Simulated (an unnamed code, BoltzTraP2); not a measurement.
**SiC (Moissanite 3C): band edges, effective masses and transport**

How do electrons and holes move in SiC (Moissanite 3C)? Find the band edges, their curvature and the transport coefficients against doping.

Calculated with the unnamed code; DFT LDA, scalar-relativistic, plane waves, PAW.

Experimental background.

For SiC, cubic 3C zincblende (literature value), “Insight into the structural, elastic and electronic properties of a new orthorhombic 6O-SiC polytype” (2020, pmc:7200658) quotes earlier work: band gap (indirect gap) 2.4 eV [literature value; measurement temperature and method not stated].

## Step 1: The structure

It takes space group F-43m (No. 216, cubic). Conventional cell: a = 4.358 Å, b = 4.358 Å, c = 4.358 Å, α = 90.00°, β = 90.00°, γ = 90.00°. Nearest to Si lie 4 C at 1.89 Å. Nearest to C lie 4 Si at 1.89 Å. Farther neighbours are not listed.

## Step 2: A first look on a coarse mesh

A coarse mesh with broad smearing shows cheaply whether there is a gap and how far the cell is from rest. The later settings follow from it.

Input file input.yaml:

```yaml
crystal:
  lattice:
    - [0.0, 2.179, 2.179]
    - [2.179, 0.0, 2.179]
    - [2.179, 2.179, 0.0]
  atoms:
    - { symbol: Si, position: [0.0, 0.0, 0.0] }
    - { symbol: C, position: [0.75, 0.75, 0.75] }
kpoints:
  mp_grid: { grid: [8, 8, 8] }
hamiltonian:
  xc: lda
scf:
  occupations: { method: gaussian, width: 0.05 }
output:
  forces: true
  stress: true
  eigenvalues: true
```

Command:

```console
$ dft run input.yaml --threads 4 --pin off --max-ram 9216MiB --backend cpu --events-out ev --progress --plain --runs-dir out
```

Numbers of over 12 decimals in the logs are rounded to 6 here.

The program printed:

```text
Engine: dft, aarch64-unknown-linux-gnu
Pseudopotentials: kind: paw
Pseudopotential: Si, paw, valence charge 4, recommended cutoff 420 eV (normal), Si.paw
Pseudopotential: C, paw, valence charge 4, recommended cutoff 420 eV (normal), C.paw
Functional definition: SPW92
  exchange = slater_x
  correlation = pw_c
Crystal: 2 atoms, lattice volume = 20.692 Å³
Basis set: ecut = 420 eV, 411 PW (Γ)
Bands: 8, of which v1, the nominal top of the filled ones, is band 4 counted from 1 (3 counted from 0)
Symmetry: 24 space group operations
Space group: F-43m (ITA 216), of the structure as read, at distance tolerance 2.7e-5 Å
k-points: 29 of 512 (time reversal used)
Non-local potential: Si, projectors of the file, l = 0: 2, l = 1: 2, l = 2: 2
Non-local potential: C, projectors of the file, l = 0: 2, l = 1: 2, l = 2: 1
PAW form: soft (Blöchl's): semilocal exchange-correlation on the pseudo side does not see the compensation charge
PAW frozen core: Si, regenerated for the run's functional, and the local potential with it (the file was generated under x = pbe(κ = 0.804, μ = 0.219515), c = pbe(β = 0.066725))
PAW frozen core: C, regenerated for the run's functional, and the local potential with it (the file was generated under x = pbe(κ = 0.804, μ = 0.219515), c = pbe(β = 0.066725))
PAW one-centre angular grid: Si, 110 points (default); XC on 64 Gauss nodes
PAW one-centre angular grid: C, 110 points (default); XC on 64 Gauss nodes
Initial density: superposition of atomic densities (neutral atoms: chi_scale 0, normalization atom), corrected by the library's trained network
Initial wavefunctions: pseudopotential atomic-orbital guess
Functional: x = slater, c = lda
SCF iter   1: F=—  HF=-852.197405 eV  |F-HF|=—  |Δ(HF+E_count)|=         —  Δρ=7.61e-3  dr2=1.25e-2  ethr=1.77e-3  ⟨swp⟩=5.7  Hψ=1911  notcnv=0
preconditioner: auto → none  [insulator: Δε(μ)=1.242 eV  Ē_g=13.885 eV  σ=0.050 eV  W_gap=1.00  n_scr=0 (ndim 8)  ℏωp=23.1 eV  f_vac=0.000  D(μ)=0.00/eV (n_scr^D=0)  ε∞_Penn≈3.8]
SCF iter   2: F=—  HF=-852.194026 eV  |F-HF|=—  |Δ(HF+E_count)|=   3.38e-3  Δρ=3.54e-3  dr2=1.28e-3  ethr=1.56e-4  ⟨swp⟩=2.3  Hψ=599  notcnv=0
SCF iter   3: F=—  HF=-852.193680 eV  |F-HF|=—  |Δ(HF+E_count)|=   3.47e-4  Δρ=1.47e-3  dr2=1.77e-4  ethr=1.61e-5  ⟨swp⟩=2.6  Hψ=339  notcnv=0
SCF iter   4: F=—  HF=-852.193637 eV  |F-HF|=—  |Δ(HF+E_count)|=   4.30e-5  Δρ=2.48e-4  dr2=5.43e-6  ethr=2.21e-6  ⟨swp⟩=1.0  Hψ=232  notcnv=0
SCF iter   5: F=—  HF=-852.193636 eV  |F-HF|=—  |Δ(HF+E_count)|=   7.53e-7  Δρ=1.24e-5  dr2=1.35e-8  ethr=6.79e-8  ⟨swp⟩=1.7  Hψ=290  notcnv=0
SCF iter   6: F=-852.193636 eV  HF=-852.193636 eV  |F-HF|=6.92e-11  |Δ(HF+E_count)|=   5.29e-9  Δρ=1.54e-6  dr2=1.70e-10  ethr=1.69e-10  ⟨swp⟩=1.9  Hψ=748  notcnv=0
SCF 1 converged in 6 iterations: F = -852.193636 eV  dr2 = 1.70e-10
  greatest PAW one-centre occupation: 0.637 electrons in one spin orbital (limit 2), on the C atom at site 1 (counted from 0), in its partial waves of l = 0
SCF converged after 6 iterations
Free energy (F): -852.193636 eV
Harris-Foulkes:  -852.193636 eV  (|F-HF|=6.92e-11)
Internal energy: -852.193636 eV  (E = F + TS)
E sigma→0 (E₀):  -852.193636 eV
Fermi energy:    9.903087 eV
--- Per-component energies (eV) ---
  E_band       = 27.050036
  E_kinetic    = 135.709339
  E_local      = -106.266853  (includes V_loc(G=0)·N_el)
  E_nonlocal   = 53.906254
  E_hartree    = 31.776273
  E_xc         = -104.703462
  E_vxc        = -109.365151  (∫ρ·V_xc dr)
  E_paw        = -577.978582  (= ΣΔE_a)
  E_vpaw       = -10.486054  (= ΣTr[D̂ρ^β])
  E_aug_tail   = 0.000012  (compensation charges beyond the density's cutoff)
  E_ewald      = -284.783780
  E_core_change = 0.147163  (= ΣΔE_core)
  E_smearing   = -0.000000  (= −TS)
  E_closure    = 0.000000  (closes the sum)
  Σ components = -852.193636   (vs F -852.193636, Δ=0.00e0)
--- Forces (eV/Å), atoms counted from 1 ---
  atom   1  Si    -0.00000000     0.00000000    -0.00000000
  atom   2  C      0.00000000    -0.00000000    -0.00000000
  max |Σ_I F_I| component: 1.85e-16 eV/Å
--- Stress (GPa, compression-positive) ---
       -4.426911       0.000000      -0.000000
        0.000000      -4.426911       0.000000
        0.000000       0.000000      -4.426911
  P = ⅓ Tr σ = -4.4269 GPa (-44.269 kbar)
--- Band table (eV; the first three rows and the last of 29) ---
  k-point 0: bands = ["-6.0742", "9.2450", "9.2450", "9.2450", "15.5117", "16.4434", "16.4434", "16.4434"]
  k-point 1: bands = ["-5.7685", "7.7748", "9.0432", "9.0432", "15.6891", "16.7930", "16.7930", "16.9950"]
  k-point 2: bands = ["-4.8730", "4.9736", "8.6367", "8.6367", "15.1792", "17.0484", "17.0484", "18.4876"]
  k-point 28: bands = ["-0.7285", "2.2095", "4.2273", "4.5363", "14.3832", "18.5740", "18.6079", "18.8651"]
```

It took 0.39 s on 4 threads of Arm Neoverse V1, shared host; peak memory 0.25 GiB; 0.9 s of CPU time.

In the SCF lines HF is the Harris–Foulkes energy and dr2 the Hartree energy of the density residual, in eV; the loop may stop once dr2 is under the threshold and the program's other checks hold. Hψ counts applications of the Hamiltonian.

This step gave:

```
free energy                         : -852.1936 eV
pressure                            : -4.427 GPa
energy per atom                     : -426.0968 eV
volume per atom                     : 10.35 Å³
VBM k                               : 0, 0, 0
CBM k                               : 0, -0.5, -0.5
gap on the ground-state mesh        : 1.316 eV
direct gap on the ground-state mesh : 4.509 eV
```

The cell starts stretched (-4.4 GPa), and the mesh shows a gap of 1.32 eV.

## Step 3: The cell as tabulated

The cell keeps its given size, so that the results do not carry the functional's error in volume. Symmetry or small forces leave the ions in place.

input.yaml, the sections that differ from step 2:

```yaml
kpoints:
  mp_grid: { grid: [10, 10, 10] }
scf:
  occupations: { method: gaussian, width: 0.02 }
output:
  forces: true
  stress: true
  eigenvalues: true
  populations: true
# crystal, hamiltonian: as in step 2
```

The program printed:

```text
[...]
Crystal: 2 atoms, lattice volume = 20.692 Å³
Basis set: ecut = 420 eV, 411 PW (Γ)
Bands: 8, of which v1, the nominal top of the filled ones, is band 4 counted from 1 (3 counted from 0)
Symmetry: 24 space group operations
[...]
k-points: 47 of 1000 (time reversal used)
[...]
SCF iter   1: F=—  HF=-852.198615 eV  |F-HF|=—  |Δ(HF+E_count)|=         —  Δρ=7.66e-3  dr2=1.27e-2  ethr=1.77e-3  ⟨swp⟩=6.2  Hψ=3178  notcnv=0
[...]
SCF iter   6: F=-852.194827 eV  HF=-852.194827 eV  |F-HF|=6.17e-11  |Δ(HF+E_count)|=   5.02e-9  Δρ=1.63e-6  dr2=2.04e-10  ethr=1.42e-10  ⟨swp⟩=1.9  Hψ=1212  notcnv=0
SCF 1 converged in 6 iterations: F = -852.194827 eV  dr2 = 2.04e-10
[...]
SCF converged after 6 iterations
Free energy (F): -852.194827 eV
[...]
Internal energy: -852.194827 eV  (E = F + TS)
E sigma→0 (E₀):  -852.194827 eV
Fermi energy:    9.902578 eV
[...]
--- Stress (GPa, compression-positive) ---
       -4.424051       0.000000      -0.000000
       -0.000000      -4.424051       0.000000
       -0.000000       0.000000      -4.424051
  P = ⅓ Tr σ = -4.4241 GPa (-44.241 kbar)
--- Band table (eV; the first three rows and the last of 47) ---
[...]
--- Löwdin populations: 2 sites ---
  site symbol       q [e]
     0     Si      2.9707
     1      C      4.9535
  spilling = 0.009477 (of n_electrons = 8.000000)
```

The job ended after 0.6 s (4 threads; peak memory 0.27 GiB).

This step gave:

| Quantity | Value |
| --- | --- |
| free energy | -852.1948 eV |
| pressure | -4.424 GPa |
| energy per atom | -426.0974 eV |
| gap on the ground-state mesh | 1.317 eV |
| direct gap on the ground-state mesh | 4.510 eV |

The value for the gap on the ground-state mesh stays at 1.32 eV, as in step 2 (changed since: k-mesh 10×10×10 and smearing width 0.02 eV).

## Step 4: Bands over the whole zone

Transport needs the bands over the whole zone. They are solved at fixed density on 24×24×24 points, with empty bands.

input.yaml, the sections that differ from step 3:

```yaml
kpoints:
  mp_grid: { grid: [10, 10, 10] }
  band_path:
    path:
      - [[0.0, 0.0, 0.0], [-0.5, -0.5, 0.0], [-0.375, -0.375, 0.25]]
      - [[-0.375, 0.0, 0.375], [0.0, 0.0, 0.0], [0.0, 0.0, 0.5], [-0.5, -0.25, 0.25], [-0.5, -0.5, 0.0]]
    npoints: 8
scf:
  occupations: { method: gaussian, width: 0.01 }
  n_extra_bands: 8
output:
  eigenvalues: true
  boltztrap: { nscf_kmesh: [24, 24, 24] }
checkpoint:
  read: start.run
  write: ck
  compress: false
  write_wavefunctions: false
  write_every: 100000
# crystal, hamiltonian: as in step 3
```

The program printed:

```text
[...]
Crystal: 2 atoms, lattice volume = 20.692 Å³
Basis set: ecut = 420 eV, 411 PW (Γ)
Bands: 12, of which v1, the nominal top of the filled ones, is band 4 counted from 1 (3 counted from 0)
Symmetry: 24 space group operations
[...]
k-points: 47 of 1000 (time reversal used)
[...]
Stability of the state it starts from, as read at its close in the unpolarized treatment: not read negative (Ritz values of 1 − χ₀K, real part plus size of imaginary part, from 1.0 to 2.2, by its mixing steps under the symmetry group of the SCF that read it)
[...]
iter 1 solved again at ethr=2.17e-7 eV; its pass at ethr=3.10e-3 eV (dr2=1.74e-5 eV) is discarded
SCF iter   1: F=—  HF=-852.194827 eV  |F-HF|=—  |Δ(HF+E_count)|=         —  Δρ=1.71e-6  dr2=2.05e-10  ethr=2.17e-7  ⟨swp⟩=3.3  Hψ=5386  notcnv=0
eigensolver tolerance schedule: the retry pair's looser diagonalisation over-reported the residual by 84952.24 of it (diagonalisation noise at an unbounded share of the residual, at the tolerance the schedule requests for it); recorded, not acted on — ethr = c·dr2/N_el stays at c = 1.0e-1
[...]
SCF iter   2: F=-852.194827 eV  HF=-852.194827 eV  |F-HF|=2.72e-11  |Δ(HF+E_count)|=  5.08e-10  Δρ=7.29e-7  dr2=3.77e-11  ethr=2.56e-12  ⟨swp⟩=3.9  Hψ=1816  notcnv=0
SCF 1 converged in 2 iterations: F = -852.194827 eV  dr2 = 3.77e-11
[...]
NSCF: frozen V_eff on 50 k-points
[...]
SCF converged after 2 iterations
Free energy (F): -852.194827 eV
[...]
Internal energy: -852.194827 eV  (E = F + TS)
E sigma→0 (E₀):  -852.194827 eV
Fermi energy:    9.902580 eV
[...]
--- Band table (eV; the first three rows and the last of 47) ---
  k-point 0: bands = [-6.0747, 9.2440, 9.2440, 9.2440, 15.5111, 16.4432, 16.4432, 16.4432, ... 4 higher]
  k-point 1: bands = [-5.8787, 8.2459, 9.1096, 9.1096, 15.7288, 16.6851, 16.6851, 16.7355, ... 4 higher]
  k-point 2: bands = [-5.2987, 6.1356, 8.8015, 8.8015, 15.3977, 17.0450, 17.0450, 17.9332, ... 4 higher]
  k-point 46: bands = [-0.7549, 2.0945, 4.4221, 4.6509, 13.8663, 17.1709, 19.1833, 20.2908, ... 4 higher]
```

Elapsed: 2.5 s, on 4 threads; peak memory 0.29 GiB.

Electronic bands along the path, in eV, zero at the Fermi level of the run; v1 is the highest filled band, c1 the lowest empty one:

```
    point     v3     v2     v1    c1    c2
        Γ  -0.66  -0.66  -0.66  5.61  6.54
  halfway  -3.96  -2.60  -2.60  3.32  5.58
        X  -8.48  -3.85  -3.85  0.66  3.53
  halfway  -8.32  -4.90  -3.70  1.39  4.52
        U  -7.94  -6.23  -3.26  2.38  6.99
jump to K  -7.94  -6.23  -3.26  2.38  6.99
  halfway  -5.10  -3.60  -1.20  6.02  7.12
        Γ  -0.66  -0.66  -0.66  5.61  6.54
  halfway  -4.93  -1.27  -1.27  5.28  7.15
        L  -9.21  -1.71  -1.71  4.72  6.48
  halfway  -8.50  -4.37  -2.93  4.51  6.54
        W  -7.69  -5.68  -5.37  4.48  8.67
  halfway  -8.17  -4.74  -4.72  2.35  5.22
        X  -8.48  -3.85  -3.85  0.66  3.53
```

The electronic bands as a text plot (rows in eV, shown from -8.7 to 3.5 only):

```
    3.3 |     ++     +     +
    2.8 |
    2.3 |       ++       ++                                  +
    1.8 |               +                                     +
    1.2 |         +    +                                       +
    0.7 |          ++++                                         +
    0.2 |
   -0.3 |
   -0.8 |**                      **********
   -1.3 |  **                   *    *  *  ****
   -1.8 |  ***                **   **          ******
   -2.3 |                   **   ****    **          *
   -2.8 |    ***           *                        * *
   -3.3 |       ***      **                *         * *
   -3.8 |     **   ******       ***                             *
   -4.3 |             *                               * *     **
   -4.8 |              *      ***           *            *   *
   -5.4 |       **      *                              *  ***
   -5.9 |                *  **                          ***
   -6.4 |         *       **  **             **
   -6.9 |                   **
   -7.4 |
   -7.9 |          **    ***                   *        *****
   -8.4 |            ****                             **     ****
         Γ           X  U|K            Γ         L        W     X
```

The path shows an indirect gap of 1.32 eV (valence top at Γ, conduction bottom at X). The least direct gap is 4.51 eV.

## Step 5: Curvature at the band edges

Central differences along 13 directions give the curvature at each extremum. Two step lengths are used, which the caption names.

input.yaml, the sections that differ from step 4:

```yaml
kpoints:
  mp_grid: { grid: [10, 10, 10] }
output:
  eigenvalues: true
  eigenstates:
    kpoints:
      - [0.0, -0.5, -0.5]
      - [0.0, -0.497225611, -0.497225611]
      - [0.002774389, -0.5, -0.497225611]
      - [0.002774389, -0.497225611, -0.5]
      - [0.001961789, -0.498038211, -0.496076421]
      - [-0.001961789, -0.498038211, -0.5]
      - [0.001961789, -0.496076421, -0.498038211]
      - [-0.001961789, -0.5, -0.498038211]
      [... 98 more points cut here ...]
# crystal, hamiltonian, scf, checkpoint: as in step 4
```

The program printed:

```text
[...]
Crystal: 2 atoms, lattice volume = 20.692 Å³
Basis set: ecut = 420 eV, 411 PW (Γ)
Bands: 12, of which v1, the nominal top of the filled ones, is band 4 counted from 1 (3 counted from 0)
Symmetry: 24 space group operations
[...]
k-points: 47 of 1000 (time reversal used)
[...]
SCF iter   2: F=-852.194827 eV  HF=-852.194827 eV  |F-HF|=2.72e-11  |Δ(HF+E_count)|=  5.08e-10  Δρ=7.29e-7  dr2=3.77e-11  ethr=2.56e-12  ⟨swp⟩=3.9  Hψ=1816  notcnv=0
SCF 1 converged in 2 iterations: F = -852.194827 eV  dr2 = 3.77e-11
[...]
SCF converged after 2 iterations
Free energy (F): -852.194827 eV
[...]
Internal energy: -852.194827 eV  (E = F + TS)
E sigma→0 (E₀):  -852.194827 eV
Fermi energy:    9.902580 eV
[...]
--- Band table (eV; the first three rows and the last of 47) ---
  k-point 0: bands = [-6.0747, 9.2440, 9.2440, 9.2440, 15.5111, 16.4432, 16.4432, 16.4432, ... 4 higher]
  k-point 1: bands = [-5.8787, 8.2459, 9.1096, 9.1096, 15.7288, 16.6851, 16.6851, 16.7355, ... 4 higher]
  k-point 2: bands = [-5.2987, 6.1356, 8.8015, 8.8015, 15.3977, 17.0450, 17.0450, 17.9332, ... 4 higher]
  k-point 46: bands = [-0.7549, 2.0945, 4.4221, 4.6509, 13.8663, 17.1709, 19.1833, 20.2908, ... 4 higher]
```

It took 1.1 s on 4 threads; peak memory 0.26 GiB.

This step gave:

```yaml
gap: 1.317 eV
least_direct_gap_at_the_extrema: 4.51 eV
```

Principal masses from central differences at 0.008 and 0.03 1/Å; none where several bands meet, where no mass tensor could be fitted or where the gap at the point is too small for a parabola. Band extrema:

```
      band  point  k1    k2    k3  valleys in the zone  degeneracy  E - E_VBM (eV)  direct gap there (eV)  m1 (m_e)  m2 (m_e)  m3 (m_e)  DOS mass of one valley (m_e)  conductivity mass (m_e)  non-parabolicity (1/eV)
conduction      X   0  -0.5  -0.5                    3           1           1.317                   4.51     0.223     0.223     0.658                          0.32                    0.286                        -
   valence      Γ   0     0     0                    1           3               0                  6.267         -         -         -                             -                        -                        -
```

Cartesian directions of the cell. Directional masses, by row:

```
      band  point  branch from the edge  offset from the edge (eV)  m along 100 (m_e)  m along 010 (m_e)  m along 001 (m_e)  m along 110 (m_e)  m along 101 (m_e)  m along 011 (m_e)  m along 111 (m_e)
conduction      X                     1                          0              0.678              0.222              0.222               0.33               0.33              0.224              0.287
   valence      Γ                     1                          0              0.591              0.591              0.591               14.7               14.7               14.7               1.64
   valence      Γ                     2                          0              0.591              0.591              0.591              0.591              0.591              0.591               1.64
   valence      Γ                     3                          0              0.379              0.379              0.379              0.235              0.235              0.235              0.208
```

The band alignment (eV, zero at the valence-band maximum):

```
              energy (eV)
conduction X         1.32
   valence Γ         0.00
   valence Γ         0.00
   valence Γ         0.00
```

The refined gap is 1.317 eV, within a few meV of the value on the ground-state mesh. The valence top is threefold here, which spin–orbit coupling would split.

(Part 1 of 3 ends here.)

[Launcher and loader lines and one remark on files are left out of these logs.]

[Logs are printed without paths, hosts, clocks, repeated set-up lines and the standing remarks that a program may print on its own settings, such as how far it seeks lower states.]

[Hosts, paths, dates, database ids (printed as entryN), source tags and the programs' standing remarks are cut or masked in the printed files.]
